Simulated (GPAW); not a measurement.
Entries from a set of simulations; values are calculated unless marked as measured.

```
Nb on a Mo site in Si2Mo: the Nb L₃ absorption edge
1.0
     1.60000    4.80000   -3.93050
     4.80000   -1.60000   -3.93050
    -1.60000   -4.80000   -3.93050
Nb Mo Si
1 4 10
Direct
  0.99891 0.00005 0.99861
  0.19892 0.39977 0.39888
  0.59864 0.20065 0.19813
  0.39885 0.79989 0.79880
  0.79898 0.60009 0.59851
  0.33444 0.00078 0.33394
  0.53062 0.40195 0.73252
  0.93319 0.20226 0.53070
  0.73325 0.79761 0.13506
  0.13470 0.59797 0.93282
  0.66362 0.99986 0.66308
  0.86235 0.40277 0.06406
  0.26582 0.20054 0.86349
  0.06449 0.79968 0.46620
  0.46657 0.59815 0.26513
# method: X-ray absorption from dipole matrix elements to empty bands, plane-wave PAW PBE (and 2 further levels or steps)
# program: GPAW 26.7.0
# settings of one run: absorber element Nb, edge L3, core hole XCH, cutoff 400 eV, 3×3×3 k-mesh, smearing width 0.1 eV, collinear spin, charge keyword -1 e, hole distance 6.407 Å, k mesh spectrum 4×4×4, empty bands 121, core width tabulated 1.66 eV, starting moments on Nb, summing to 0.5 μB
# cost: 7 runs, 32 min in all on 4 MPI ranks of Arm Neoverse V1, shared host (the runs of this entry)
# notes: The database entry behind the starting cell is an old determination (1927). Only the L₃ part is meant: spin–orbit coupling of the core level isn’t computed and the L₂ copy isn’t added. The script folds with a Gaussian, whereas the core hole’s own line is a Lorentzian, so the onset is too steep and the first peak too high. The holes are only 6.4 Å apart, so the shape is probably not converged with cell size; no larger cell was run here. The mesh is coarse (0.31 Å⁻¹ between points), so small maxima may be mesh ripples.
# absorber and edge: Nb L₃, atom 1 of the ground-state input (counted from 1)
# surroundings: 8 Si at 2.62 Å, 2 Si at 2.64 Å and 4 Mo at 3.20 Å (14-fold; the defect atom itself)
# highest intensity below 24 eV: 2.2 eV above the zero, height 2.72
```

[Logs are printed without paths, hosts, clocks, repeated set-up lines and the standing remarks that a program may print on its own settings, such as how far it seeks lower states.]

[Hosts, paths, dates, database ids (printed as entryN), source tags and the programs' standing remarks are cut or masked in the printed files.]

[Lists of maxima count a maximum above −3 eV only where it reaches 4 % of the highest in the window and stands out from its surroundings by 2 % of it (1.5 % where it reaches 55 %); shoulders and weaker maxima are passed over, and of the rest the first, up to two pre-edge ones and the few strongest are named.]
